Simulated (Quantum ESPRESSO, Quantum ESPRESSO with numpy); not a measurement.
## AgI (Iodargyrite): Seebeck coefficient, 600 K against p-type doping, fitted and tested on a withheld row

The database entry behind the starting cell is an old determination (1935), so it need not match the best structure at ambient conditions.

System: AgI (Iodargyrite), 2 Ag and 2 I in the cell, space group P6_3mc. Cell as run: a = 4.590, b = 4.590, c = 7.520 Å, angles 90.0, 90.0, 120.0°, 4 atoms. From the study “Band extrema and thermoelectric coefficients of AgI (Iodargyrite)”.

Method: DFT PBEsol, scalar-relativistic, plane waves, PseudoDojo norm-conserving pseudopotentials (Quantum ESPRESSO 7.5). Settings shared by all rows: cutoff 82 Ry. Semilocal functionals usually give gaps that are too small, and light masses that are too light along with them. Spin–orbit coupling is left out, which can shift and split bands of the heavier elements.

Mean of the diagonal.

The table, with one value held back:

```csv
p-type doping (cm⁻³),"Seebeck coefficient, 600 K (μV/K)"
1.000e17,?
1.000e18,676.2
3.000e18,581.7
1.000e19,478.3
3.000e19,384.6
1.000e20,284.3
3.000e20,198.3
1.000e21,116.8
```

**Question.** Choose a law, fit it, and give the withheld Seebeck coefficient, 600 K (p-type doping = 1.000e17 cm⁻³).

**Law.** For a non-degenerate semiconductor the Seebeck coefficient moves by (k/e) ln 10 = 198 μV/K for each decade of carriers, a straight line in log10 n. Only rows with |S| over 200 μV/K (a picked bound, near the onset of degeneracy) and past any maximum of |S| are used. In symbols, S = c0 + c1 log10 n, with Seebeck coefficient, 600 K in μV/K.

**Fit.** Least squares on 5 rows: the means are 18.9908 for log10 n and 481.02 for the value; the sums about the means are Sxx = 2.50063 and Sxy = -490.548. So c1 = Sxy/Sxx = -196.169 and c0 = 481.02 − c1 × 18.9908 = 4206.43.

```csv
p-type doping (cm⁻³),log10 n,computed,fit,computed − fit
1.000e18,18,676.2,675.39,0.81
3.000e18,18.477,581.7,581.82,-0.12
1.000e19,19,478.3,479.22,-0.92
3.000e19,19.477,384.6,385.65,-1.05
1.000e20,20,284.3,283.05,1.25
```

The slope is -196 μV/K a decade, 99 % of the non-degenerate 198.

**Prediction.** At p-type doping = 1.000e17 cm⁻³, log10 n = 17, so the law predicts 871.56 μV/K. The computed value is 874.5 μV/K, 2.94 above the prediction (0.3 % of it). The row lies beyond the fitted rows, so this is an extrapolation. The miss is 3.2 times the rms residual of the fit, 0.91.

Measured cost of this study's runs, whether or not they are used above (Quantum ESPRESSO's pw.x, PBEsol, AgI, 4 atoms, cutoff 82 Ry), all on 4 MPI ranks of Intel Xeon 6975P-C (Granite Rapids), shared host:

| run | k-mesh | dense mesh | wall time |
| --- | --- | --- | --- |
| SCF | 6×6×4 | – | 19 s |
| SCF | 9×9×4 | – | 37 s |
| states at fixed density | 18×18×8 | 18×18×8 | 84 s |
| bands at fixed density | – | – | 50 s |

Each time is that of one step. Some steps read the files of earlier runs, which need not all be listed here.

[Launcher and loader lines and one remark on files are left out of these logs.]

[Logs are printed without paths, hosts, clocks, repeated set-up lines and the standing remarks that a program may print on its own settings, such as how far it seeks lower states.]

[Hosts, paths, dates, database ids (printed as entryN), source tags and the programs' standing remarks are cut or masked in the printed files.]
